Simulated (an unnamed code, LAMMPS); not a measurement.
# A ladder of settings on glassy 73SiO2-23BaO-4TiO2 (mol %) (72 atoms)

Aim: see how far forces, energy, pressure and gap of glassy 73SiO2-23BaO-4TiO2 (mol %) (72 atoms) move when the settings change, and what each change costs. A setting counts as converged where the r.m.s. difference of forces stays under 1 % of the r.m.s. force.

Main program and level: unnamed code; Kohn-Sham DFT, PBE, PAW (set soft_2), plane waves.

Report form: the programs' logs are mostly left out.

**1. The starting structure**

The cell holds 72 atoms: 19 Si, 6 Ba, 1 Ti and 46 O. Cell: a = 10.303 Å, b = 10.303 Å, c = 10.303 Å, α = 90.0°, β = 90.0°, γ = 90.0°. 72 atoms (19 Si, 6 Ba, 1 Ti, 46 O) placed at random at 3.15 g/cm³, melted at 4000 K for 10 ps at fixed volume with the Morse and Coulomb pair potential with partial charges (Pedone, Malavasi, Menziani, Cormack and Segre, J. Phys. Chem. B 110, 11780 (2006)). Quenched from 4000 K to 300 K at 8 K/ps and fixed volume, held 10 ps at zero pressure.

Before any run, some limits are plain. The quench rate of 8 K/ps is orders of magnitude faster than experiment, which tends to freeze in extra defects. The network of bonds at the start is that of the classical potential that made the cell, and needn't be the one that DFT or experiment would give. Only the Γ point is sampled, in a cell whose shortest periodic width is 10 Å. Spin–orbit coupling is left out, which matters for the levels of the heavy elements.

**2. How the cell was made**

A classical potential makes the cell, at a small fraction of what the same run would cost in DFT.

This step: classical MD, Morse and Coulomb pair potential with partial charges (Pedone, Malavasi, Menziani, Cormack and Segre, J. Phys. Chem. B 110, 11780 (2006)) (LAMMPS 22 Jul 2025 - Update 4).

Input file in.lmp:

```
# melt-quench of Si19Ba6Ti1O46
units metal
atom_style charge
boundary p p p
region box block 0 10.4112 0 10.4112 0 10.4112
create_box 4 box
mass 1 28.0850   # Si
mass 2 137.3270   # Ba
mass 3 47.8670   # Ti
mass 4 15.9990   # O
create_atoms 1 random 19 73422 NULL overlap 1.5 maxtry 2000
create_atoms 2 random 6 73429 NULL overlap 1.5 maxtry 2000
create_atoms 3 random 1 73436 NULL overlap 1.5 maxtry 2000
create_atoms 4 random 46 73443 NULL overlap 1.5 maxtry 2000
pair_style hybrid/overlay pedone 5.5 coul/long 8.0
pair_coeff * * coul/long
pair_coeff 1 4 pedone 0.340554 2.006700 2.100000 1   # Si-O
pair_coeff 2 4 pedone 0.065011 1.547596 3.393410 5   # Ba-O
pair_coeff 3 4 pedone 0.024235 2.254703 2.708943 1   # Ti-O
pair_coeff 4 4 pedone 0.042395 1.379316 3.618701 22   # O-O
set type 1 charge 2.4
set type 2 charge 1.2
set type 3 charge 2.4
set type 4 charge -1.2
kspace_style pppm 1.0e-4
neigh_modify delay 0 every 1 check yes
thermo_style custom step time temp pe press density
thermo_modify norm yes
timestep 0.002
thermo 100
min_style cg
minimize 1e-4 1e-4 200 2000
reset_timestep 0
velocity all create 4000 73423 mom yes dist gaussian
# [... 11 lines left out ...]
fix md all nvt temp 4000 300 0.2
run 231250 post no
unfix md
thermo 1666
fix md all npt temp 300 300 0.2 iso 0 0 2
run 5000 post no
unfix md
write_dump all custom glass.dump id type xs ys zs modify sort id
```

The run is started by

```bash
lmp -in in.lmp -log none -nocite
```

**3. Plane-wave single point**

This run is the reference for what follows, at a cutoff of 420 eV.

Input file input.yaml:

```yaml
crystal:
  lattice:
    - [10.30279, 0.0, 0.0]
    - [0.0, 10.30279, 0.0]
    - [0.0, 0.0, 10.30279]
  atoms:
    - { symbol: Si, position: [0.41232, 0.99671, 0.83515] }
    - { symbol: Si, position: [0.32641, 0.62654, 0.59352] }
    - { symbol: Si, position: [0.53274, 0.61773, 0.09595] }
    - { symbol: Si, position: [0.99218, 0.39271, 0.75058] }
    - { symbol: Si, position: [0.13682, 0.35139, 0.00817] }
    - { symbol: Si, position: [0.02675, 0.67237, 0.67581] }
    - { symbol: Si, position: [0.03987, 0.08436, 0.10382] }
    - { symbol: Si, position: [0.4688, 0.05716, 0.13325] }
[... 60 atom lines left out ...]
    - { symbol: O, position: [0.59405, 0.45857, 0.82226] }
    - { symbol: O, position: [0.6539, 0.66654, 0.69432] }
    - { symbol: O, position: [0.55782, 0.21966, 0.47812] }
    - { symbol: O, position: [0.62489, 0.03686, 0.14015] }
kpoints:
  mp_grid: { grid: [1, 1, 1] }
hamiltonian:
  xc: pbe
scf:
  occupations: { method: gaussian, width: 0.05 }
output:
  forces: true
  stress: true
  populations: true
  dos:
    method: { smearing: { sigma: 0.1 } }
    de: 0.1
    projected: { site_lists: { Ba: [Ba], O: [O], Si: [Si], Ti: [Ti] } }
  eigenvalues: true
  write_density: true
  write_potential: true
  volumetric_format: npy
```

The run is started by

```bash
dft run input.yaml --threads 4 --pin off --max-ram 8192MiB --backend cpu --events-out ev --progress --plain --runs-dir out
```

It took 36 s on 4 threads of Arm Neoverse N1, shared host; peak memory 1.3 GiB; 1.7 min of CPU time.

The program notes that the exchange-correlation potential is rough where the density is thin.

The run gave:

| Property | Result |
| --- | --- |
| free energy | -76462.3271 eV |
| free energy per atom | -1061.9768 eV/atom |
| SCF cycles | 10 |
| pressure | 5.463 GPa |
| r.m.s. force component | 1.317 eV/Å |
| longest force | 5.302 eV/Å |
| Fermi energy | 6.251 eV |
| gap (highest filled to lowest empty level) | 3.772 eV |
| spilling of the projection | 0.01341 |

The r.m.s. force component of 1.3 eV/Å and the pressure of 5.5 GPa set the scale for the differences below.

**4. Cutoff 300 eV**

A lower cutoff means fewer plane waves; the question is what that does to the forces. It goes from 420 to 300 eV.

input.yaml, the sections that differ from step 3:

```yaml
output:
  forces: true
  stress: true
  populations: intrinsic
  dos:
    method: { smearing: { sigma: 0.15 } }
    de: 0.1
    projected: { site_lists: { Ba: [Ba], O: [O], Si: [Si], Ti: [Ti] } }
  eigenvalues: true
basis:
  ecutwfc: "300 eV"
# crystal, kpoints, hamiltonian, scf: as in step 3
```

Run time: 24 s. Hardware: 4 threads; peak memory 0.91 GiB; 68 s of CPU time.

The program notes that the cutoff lies under the one recommended for these potentials.

Forces differ from the reference by 22 meV/Å r.m.s., 1.7 % of their size, over a tolerance of 1 %; the energy by +283 meV/atom, the pressure by -0.061 GPa and the gap by -0.030 eV. The setting is coarser than the default on purpose.

**5. Support functions low**

The cell is solved in localised support functions.

This step: Kohn-Sham DFT, PBE, PAW (set soft_2), localised support functions (low) (unnamed code).

input.yaml, the sections that differ from step 4:

```yaml
scf:
  occupations: { method: gaussian, width: 0.05 }
  eigensolver: { kind: { support_functions: { accuracy: low } } }
  max_iter: 150
output:
  forces: true
  stress: true
  populations: true
  dos:
    method: { smearing: { sigma: 0.08 } }
    de: 0.1
    projected: { site_lists: { Ba: [Ba], O: [O], Si: [Si], Ti: [Ti] } }
  eigenvalues: true
# crystal, kpoints, hamiltonian: as in step 4
# basis: removed
```

It took 5.4 min on 4 threads; peak memory 2.6 GiB.

The program notes that the band table was not solved further than the SCF left it and it switched symmetry off.

Keys that differ from the reference: support_functions.accuracy = "low" and scf.max_iter = 150.

Forces differ from the reference by 1.3 meV/Å r.m.s., 0.097 % of their size, well within a tolerance of 1 %; the energy by -4.9 meV/atom. It took 5.4 min and 14 cycles; the reference's time can't be set against it, since the two runs asked for unlike analyses.

**6. Functional LDA**

LDA has no gradient correction and tends to overbind.

This step: Kohn-Sham DFT, LDA, PAW (set soft_2), plane waves (unnamed code).

input.yaml, the sections that differ from step 5:

```yaml
hamiltonian:
  xc: lda
scf:
  occupations: { method: gaussian, width: 0.05 }
output:
  forces: true
  stress: true
  populations: intrinsic
  dos:
    method: { smearing: { sigma: 0.15 } }
    de: 0.1
    projected: { site_lists: { Ba: [Ba], O: [O], Si: [Si], Ti: [Ti] } }
  eigenvalues: true
# crystal, kpoints: as in step 5
```

Run time: 34 s. Hardware: 4 threads; peak memory 1.2 GiB; 1.7 min of CPU time.

Forces differ from the reference by 172 meV/Å r.m.s., 13 % of their size; the pressure by -6.5 GPa and the gap by -0.18 eV.

**7. Charge -1 (smearing 0.025 eV, spin polarised)**

One electron is added with the atoms held, which probes the frontier levels; spin is allowed. Besides, the occupations change to fermi-dirac smearing of 0.025 eV.

This step: Kohn-Sham DFT, PBE, PAW (set soft_2), plane waves (unnamed code).

input.yaml, the sections that differ from step 6:

```yaml
total_charge: -1
hamiltonian:
  xc: pbe
scf:
  occupations: { method: fermi_dirac, width: 0.025 }
output:
  forces: true
  stress: true
  populations: true
  dos:
    method: { smearing: { sigma: 0.1 } }
    de: 0.1
    projected: { site_lists: { Ba: [Ba], O: [O], Si: [Si], Ti: [Ti] } }
  eigenvalues: true
  write_density: true
  write_potential: true
  volumetric_format: npy
magnetization:
  spin_polarized: true
# crystal, kpoints: as in step 6
```

It took 68 s on 4 threads; peak memory 1.9 GiB; 3.5 min of CPU time.

The program notes that spin was on with no starting moments.

Keys that differ from the reference: magnetization.spin_polarized = true, scf.occupations.method = "fermi_dirac", scf.occupations.width = 0.025 and total_charge = -1.

Forces differ from the reference by 90 meV/Å r.m.s., 6.8 % of their size. It took 1.9 times the reference's time (shared host, so rough). The charged cell sits on a uniform background, and 2 levels, counted over both spins, are partly filled, with a moment of 0.00 μB; smearing, self-interaction or a start without moments can each leave the charge so.

Read from the output:

- free energy: -76454.2240 eV
- free energy per atom: -1061.8642 eV/atom
- SCF cycles: 18
- pressure: 5.717 GPa
- r.m.s. force component: 1.29 eV/Å
- longest force: 5.044 eV/Å
- Fermi energy: 8.127 eV
- levels partly filled by over 2 per cent: 2
- spilling of the projection: 0.01362

Length of the force by element and coordination:

```
element  coordination  atoms  mean length of the force (eV/Å)  spread  least   most
     Ba           all      6                            0.628   0.317  0.298   1.29
     Ba             5      3                            0.767   0.376  0.409   1.29
     Ba             6      3                            0.489   0.144  0.298  0.646
      O           all     46                             1.89   0.985  0.475   5.04
      O             2     29                             1.60   0.850  0.475   4.33
      O             3     13                             2.45    1.13   1.13   5.04
      O             4      4                             2.12   0.332   1.59   2.44
     Si           all     19                             2.38    1.40  0.538   4.92
     Ti           all      1                             1.66       0   1.66   1.66
```

Löwdin charges by element and coordination (they lack the spilled electrons, 0.080 e an atom on average):

```
element  coordination  atoms  mean charge (e)  spread   least    most
     Ba           all      6             1.77  0.0114    1.75    1.79
     Ba             5      3             1.77  0.0143    1.75    1.79
     Ba             6      3             1.77  0.0072    1.76    1.78
      O           all     46           -0.861  0.0972   -1.07  -0.725
      O             2     29           -0.809  0.0425  -0.985  -0.725
      O             3     13           -0.922  0.0985   -1.07  -0.799
      O             4      4            -1.04  0.0159   -1.06   -1.02
     Si           all     19             1.71  0.0449    1.60    1.78
     Ti           all      1             1.25       0    1.25    1.25
```

States in the cell by windows of 1 eV, zero at the Fermi level; the larger projections on atomic orbitals stand beside the total:

| from (eV) | to (eV) | total up | total down | O p | Si p |
| --- | --- | --- | --- | --- | --- |
| -14 | -13 | 4.2 | 4.2 | 5.5 | 0.5 |
| -13 | -12 | 5.0 | 5.0 | 6.8 | 0.8 |
| -12 | -11 | 5.9 | 5.9 | 8.5 | 1.5 |
| -11 | -10 | 11.5 | 11.5 | 17.6 | 4.4 |
| -10 | -9 | 5.1 | 5.1 | 7.8 | 1.8 |
| -9 | -8 | 12.7 | 12.7 | 20.5 | 2.5 |
| -8 | -7 | 25.5 | 25.5 | 44.4 | 2.9 |
| -7 | -6 | 25.0 | 25.0 | 45.5 | 1.5 |
| -6 | -5 | 23.8 | 23.8 | 44.3 | 1.0 |
| -5 | -4 | 17.3 | 17.3 | 32.6 | 0.5 |
| -4 | -3 | 1.3 | 1.3 | 2.4 | 0.0 |
| -3 | -1 | 0.0 | 0.0 | 0.0 | 0.0 |
| -1 | 0 | 0.6 | 0.6 | 0.0 | 0.1 |
| 0 | 1 | 2.7 | 2.7 | 0.4 | 0.5 |
| 1 | 2 | 12.8 | 12.8 | 1.5 | 2.5 |
| 2 | 3 | 15.4 | 15.4 | 2.0 | 4.1 |
| 3 | 4 | 15.0 | 15.0 | 2.0 | 6.4 |
| 4 | 5 | 19.5 | 19.5 | 3.0 | 11.4 |

Between -26 and -14 eV lie 130 more states.

The stored curve holds about 405 of the 425 electrons; the rest, give or take the few that broadening carries across the Fermi level, lie in deeper levels below its range.

The levels nearest the highest filled one (over half full), pooled over k-points and spins:

| level less the highest filled one (eV) | occupation |
| --- | --- |
| -0.394 | 1 |
| -0.394 | 1 |
| -0.252 | 1 |
| -0.252 | 1 |
| 0 | 1 |
| 0 | 1 |
| 3.78 | 0.5 |
| 3.78 | 0.5 |
| 4.67 | 0 |
| 4.67 | 0 |
| 4.73 | 0 |
| 4.73 | 0 |

Electrostatic potential energy in the bc plane at fractional x = 0.401, with atoms of Si and Ba and O within 0.2 Å of it. With pseudopotentials it is smooth inside the atoms' cores, unlike the true potential.

Ten even steps from '0' (-39 eV) to '9' (11 eV), each cell a mean:
```
01699999999999999999999999983
45899999999999999999999999986
13799999999999999999999999851
00589998888899999999999975620
01689987656789998889999721330
46899864212578973148999832575
88999851000368950017999999998
99999741000368973148999999999
89999863112578987667899999998
77889886556789987546899999876
35789998888899987666447998643
13689999999999998884003897411
13689999999999999996215987411
35789999999999999999889988632
78899999999999999999999998876
99999999999999999999999999998
79999999998789999999999999986
15999999988789999999999999940
04899999864468999999999999940
45678656610027999953699999985
63368635500016899710289999998
75578888731157999831489999998
55789999876789999988999999998
01699999999999999999999999994
```
Columns run along b (10.3 Å; values clipped at the 3rd and 97th percentile), rows up along c (10.3 Å). Atoms in or near the plane, at fractional coordinates: Si at (0.00, 0.84), Si at (0.36, 0.15), Ba at (0.31, 0.70), O at (0.72, 0.50), O at (0.66, 0.13), O at (0.59, 0.72), O at (0.99, 0.24).

Valence density in the bc plane at fractional x = 0.401, with atoms of Si and Ba and O within 0.2 Å of it. It is the smooth field of the valence electrons, not physical close to the nuclei.

Ten steps, logarithmic in the rise over the least value, from '0' (0.0 e/Å³) to '9' (6.7 e/Å³), each cell a mean:
```
99631000001100000011100000247
76421000000000000000000011245
44321000000000000000001233334
23432111111000011211012467652
24543223444210134542113689753
34443345666531358874213588753
22332356556642369985211355432
11111356546642357874211122211
11000246666531134553221000111
32100123454311123334443111234
65310001221111112346776322456
66420000000001111247998423566
66420000000000111236897423566
65310000000000000024554212456
43100000001111000001221111234
32100000023432100000000001123
64210000135653100000000011356
97421111235654200011110012479
97433444334543111234321002479
76434676532333212578742101357
44334677531233223699853100134
44333555433343223588752100123
76532222223333212355431000135
99631000112221101122210000247
```
Columns run along b (10.3 Å), rows up along c (10.3 Å). Atoms in or near the plane, at fractional coordinates: Si at (0.00, 0.84), Si at (0.36, 0.15), Ba at (0.31, 0.70), O at (0.72, 0.50), O at (0.66, 0.13), O at (0.59, 0.72), O at (0.99, 0.24).

**8. A run with a doubtful setting**

The input is spoilt on purpose; the run shows how that looks.

input.yaml, the sections that differ from step 7:

```yaml
scf:
  occupations: { method: gaussian, width: 0.05 }
  max_iter: 50
output:
  forces: true
magnetization:
  spin_polarized: "yes please"
# crystal, kpoints, hamiltonian: as in step 7
# total_charge: removed
```

Wall time 0.05 s (4 threads); peak memory 0.021 GiB.

The run ended with an error.

The program's message: “Error: YAML parse error: error: line 89 column 19: invalid boolean (strict mode expects true/false)”

The fault in the input: a value that the key doesn't take (magnetization.spin_polarized = "yes please"). The fix is to take out magnetization.spin_polarized.

**9. Another setting: scf.convergence.dr2_threshold = 1e-08**

Changed here: scf.convergence.dr2_threshold = 1e-08.

input.yaml, the sections that differ from step 8:

```yaml
scf:
  occupations: { method: gaussian, width: 0.05 }
  convergence: { dr2_threshold: 1.0e-08 }
output:
  forces: true
  stress: true
  populations: true
  dos:
    method: { smearing: { sigma: 0.1 } }
    de: 0.1
    projected: { site_lists: { Ba: [Ba], O: [O], Si: [Si], Ti: [Ti] } }
  eigenvalues: true
# crystal, kpoints, hamiltonian: as in step 8
# magnetization: removed
```

Run time: 32 s. Hardware: 4 threads; peak memory 1.3 GiB; 1.7 min of CPU time.

The program notes that the SCF threshold is loose for the stress.

Forces differ from the reference by 0.02 meV/Å r.m.s., 0.0015 % of their size, well within a tolerance of 1 %.

**10. What each setting buys**

Each row is set against the plane-wave reference (Kohn-Sham DFT, PBE, PAW (set soft_2), plane waves; r.m.s. force component 1.32 eV/Å). Energies are set beside the reference only for runs with its functional, potentials and electron count. The program adds a Pulay correction for the finite basis to its stress, so pressure follows the cutoff otherwise than in a code without one. Times are for 4 threads of Arm Neoverse N1, shared host. The reference's time includes grids, which some other runs skip.

```csv
run,"Δ force, r.m.s. (meV/Å)",share of r.m.s. force (%),Δ energy (meV/atom),Δ pressure (GPa),Δ gap (eV),cycles,time,host memory (GiB)
reference,-,-,-,-,-,10,36 s,1.3
cutoff 300 eV,22,1.67,283,-0.0606,-0.0299,11,24 s,0.91
support functions low,1.28,0.0971,-4.87,0.0079,-1.0e-4,14,5.4 min,2.6
functional LDA,172,13.1,-,-6.54,-0.181,11,34 s,1.2
"charge -1 (smearing 0.025 eV, spin polarised)",89.8,6.82,-,-,-,18,68 s,1.9
scf.convergence.dr2_threshold = 1e-08,0.02,0.0015,0,0,0,11,32 s,1.3
```

(Part 1 of 2 ends here.)

[Logs are printed without paths, hosts, clocks, repeated set-up lines and the standing remarks that a program may print on its own settings, such as how far it seeks lower states.]

[Hosts, paths, dates, database ids (printed as entryN), source tags and the programs' standing remarks are cut or masked in the printed files.]
